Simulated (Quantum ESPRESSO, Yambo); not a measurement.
# PbSe (Clausthalite): G0W0 on several meshes in Yambo, part 2 of 2

Aim: the GW shift of PbSe (Clausthalite) against the k mesh.

Quantum ESPRESSO 7.5 and Yambo 5.3.0; PBE and many-body steps on it, plane waves. Known limits of the many-body steps: not at the basis limit; model gap, bands may invert with spin-orbit coupling; no spin-orbit coupling; coarse k mesh.

So far. Step 4 (4×4×4): The gap on the mesh goes from 0.30 eV to 0.38 eV, a correction of +0.08 eV. Step 5 (Empty states on the mesh, 2×2×2 mesh, 173 bands): On this mesh the gap is 0.298 eV.

## (6) Conversion and set-up

This step: Yambo 5.3.0; conversion and set-up on PBE, plane waves, norm-conserving pseudopotentials.

Run with:

```
(cd o/x.save; p2y > p2y.log; mv SAVE ../..); yambo > setup.log
```

The log of the run:

```text
 Yambo, version 5.3.0

 [02] CORE Variables Setup
 =========================

  [02.01] Unit cells
  ==================

  Cell kind             :  FCC
  Atoms in the cell     :  Pb  Se
  number of Pb atoms    :  1
  number of Se atoms    :  1

  List of atomic masses
  Mass of Pb    :  207.2000
  Mass of Se    :  78.97100

  List of atomic coordinates    : [cc]
  Pb1       :  0.000000  0.000000  0.000000  order 1
  Se1       :  5.783790  5.783790  5.783790  order 2

  Alat factors          :  5.783790  5.783790  5.783790 [a.u.]
  Direct lattice volume :  386.9614 [a.u.]
[...]
0.000000  0.000000  0.000000  0.000000  0.000000  0.000000  0.000000  0.000000

 [03] Transferred momenta grid and indexing
 ==========================================

 IBZ Q-points                                      :  3
 BZ  Q-points                                      :   8

 K/Q-points units:
 rlu = crystal or reduced units; cc = cartesian coordinates; iku = interal k-units

 Q [1]          [rlu]:  0.000000  0.000000  0.000000
 Q [2]          [rlu]:  0.10316E-16  0.10316E-16 -0.50000
 Q [3]          [rlu]: -0.18607E-16 -0.50000     -0.50000

  [03.01] X indexes
  =================

   [03.01.01] Sigma indexes
   ========================

 [06] Game Over & Game summary
```

## (7) 2×2×2

This step: G0W0 on PBE, plane waves, norm-conserving pseudopotentials.

The input, gw11.in:

```
HF_and_locXC
gw0
dyson
ppa
em1d
rim_cut
RandQpts= 1000000
RandGvec= 1 RL
EXXRLvcs= 104 Ry
VXCRLvcs= 416 Ry
Chimod= "HARTREE"
% BndsRnXp
 1 | 173 |
%
NGsBlkXp= 15.5 Ry
% LongDrXp
 1 | 1 | 1 |
%
% GbndRnge
 1 | 173 |
%
DysSolver= "n"
ExtendOut
PPAPntXp= 27.21138 eV
% QPkrange
 2 | 2 | 22 | 25 |
 1 | 1 | 22 | 25 |
%
```

Run with:

```
OMP_NUM_THREADS=1 mpirun -n 8 yambo -F gw11.in -J gw11 -C gw11 > gw11.log
```

The log of the run:

```text
 Yambo, version 5.3.0

 [02] CORE Variables Setup
 =========================

  [... cell, symmetries and grids as in the set-up ...]

  [02.05] Energies & Occupations
  ==============================

  [X] === General ===
  [X] Electronic Temperature                        :  0.000000  0.000000 [eV K]
  [X] Bosonic    Temperature                        :  0.000000  0.000000 [eV K]
  [X] Finite Temperature mode                       : no
  [X] El. density                                   :  0.80221E+24 [cm-3]
  [X] Fermi Level                                   :  10.89615 [eV]

  [X] === Gaps and Widths ===
  [X] Conduction Band Min                           :  0.297510 [eV]
  [X] Valence Band Max                              :  0.000000 [eV]
  [X] Filled Bands                                  :  23
  [X] Empty Bands                                   :   24  173
  [X] Direct Gap                                    :  0.297510 [eV]
  [X] Direct Gap localized at k                     :  2
  [X] Indirect Gap                                  :  0.297510 [eV]
  [X] Indirect Gap between kpts                     :  2  2
  [X] Last valence band width                       :  3.231584 [eV]
  [X] 1st conduction band width                     :  4.417137 [eV]

 [03] Transferred momenta grid and indexing
 ==========================================

 IBZ Q-points                                      :  3
 BZ  Q-points                                      :   8

 K/Q-points units:
 rlu = crystal or reduced units; cc = cartesian coordinates; iku = interal k-units

 Q [1]          [rlu]:  0.000000  0.000000  0.000000
 Q [2]          [rlu]:  0.10316E-16  0.10316E-16 -0.50000
 Q [3]          [rlu]: -0.18607E-16 -0.50000     -0.50000

 [04] Coloumb potential Random Integration (RIM)
[...]
QP @ state[ 1 ] b range:  22  25

 [xc] Functional : Perdew, Burke & Ernzerhof(X)+Perdew, Burke & Ernzerhof(C)
 [xc] LIBXC used to calculate xc functional
  PP Number of Atomic Species                      :  2
  NLCC RL compoments                               :   55369
  PP Number of Atomic Species                      :  2
  NLCC RL compoments                               :   55369

 [xc] E_xc :  -41.24990 [Ha]
      E_xc :  -82.49980 [Ry]

  Local XC kind (lXC) : Perdew, Burke & Ernzerhof(X)+Perdew, Burke & Ernzerhof(C)
  Non-Local XC kind (nlXC) : Hartree-Fock

  Corrections @ K [1] :  [eV]
 <22|nlXC|22> = -16.27705  0.22138E-16 <22|lXC|22> = -13.51374 -0.94410E-16
 <23|nlXC|23> = -16.27705 -0.37437E-17 <23|lXC|23> = -13.51374  0.94382E-16
 <24|nlXC|24> = -6.891000 -0.30240E-17 <24|lXC|24> = -11.92509 -0.23580E-16
[...]
Corrections @ K [2] :  [eV]
[...]
<24|nlXC|24> = -6.269543 -0.10892E-16 <24|lXC|24> = -10.21842  0.94415E-16
 <25|nlXC|25> = -6.474731  0.95811E-18 <25|lXC|25> = -10.69774  0.14161E-15

 [08] Dyson equation: Newton solver
 ==================================

  [08.01] G0W0 (W PPA)
  ====================

  [  GW  ] Bands range     :    1  173
  [GW/PPA] G damping       :  0.100000 [eV]

  QP @ state[ 1 ] K range:  1  2
  QP @ state[ 1 ] b range:  22  25

   Sc/G bands                                       :    1  173
   Sc/G damping                                     :  0.100000 ev
   Sc bands terminator                              : no
   Sx RL components                                 :   6975

   QP @ state[ 1 ] K range                          :  1  2
   QP @ state[ 1 ] b range                          :  22  25
   GF energies kind                                 : Perdew, Burke & Ernzerhof(X)+Perdew, Burke & Ernzerhof(C)
   GF WF`s kind                                     : Perdew, Burke & Ernzerhof(X)+Perdew, Burke & Ernzerhof(C)
   Xs energies kind                                 : Perdew, Burke & Ernzerhof(X)+Perdew, Burke & Ernzerhof(C)
   Xs WF`s kind                                     : Perdew, Burke & Ernzerhof(X)+Perdew, Burke & Ernzerhof(C)

 [11] Game Over & Game summary
```

Numbers from this step:

```
G0W0 gap on the points computed              : 0.5650 eV
starting gap on the mesh                     : 0.2975 eV
k of the valence top                         : 0, 0, -0.5
k of the conduction bottom                   : 0, 0, -0.5
least direct G0W0 gap on the computed points : 0.5650 eV
Z at the valence top                         : 0.8144
Z at the conduction bottom                   : 0.8285
```

Against G0W0 in Yambo (4×4×4 mesh, 173 bands, screening to 210.9 eV, Godby-Needs plasmon pole), the gap moves by +0.185 eV.

## (8) The runs together

```tsv
run	mesh	bands	screening cutoff (eV)	DFT gap (eV)	gap on the mesh (eV)	direct (eV)
4×4×4	4×4×4	173	210.9	0.298	0.380	0.380
2×2×2	2×2×2	173	210.9	0.298	0.565	0.565
```

## (9) Outcome

* 4×4×4: 0.380 eV
* 2×2×2: 0.565 eV
* known limits: not at the basis limit; model gap, bands may invert with spin-orbit coupling; no spin-orbit coupling; coarse k mesh

In words: 2×2×2: +0.185 eV against 4×4×4. Bands and cutoff are finite, so the gap is not at the basis limit. The miss can reach some tenths of an eV and take either sign; the mesh is an error of its own. In the G0W0 runs levels were corrected at 2 k points alone, so a gap called «on the mesh» is the least over those, and an edge elsewhere would be missed. The 4×4×4 mesh is coarse for this cell, which bears on the long-range parts of exchange and screening. Mesh or cutoff lie under what a gap needs, so these runs test behaviour and cost; their gaps are not to be quoted. Where an edge is built on 6p states of lead, bismuth or thallium, scalar-relativistic gaps usually stand too wide, by a few tenths to over one eV. With atoms this heavy and so narrow a gap, spin-orbit coupling can invert the bands. These scalar-relativistic gaps are then model values, not to be set against experiment, and a spin-orbit change taken from DFT can't simply be added.

[Paths, hosts, dates, memory and timing lines, banners, echoed tables and standing remarks are left out of the program output.]

[Logs are printed without paths, hosts, clocks, repeated set-up lines and the standing remarks that a program may print on its own settings, such as how far it seeks lower states.]

[Runs of the session that timed out or met a known fault of the program may be left out.]

[Hosts, paths, dates, database ids (printed as entryN), source tags and the programs' standing remarks are cut or masked in the printed files.]
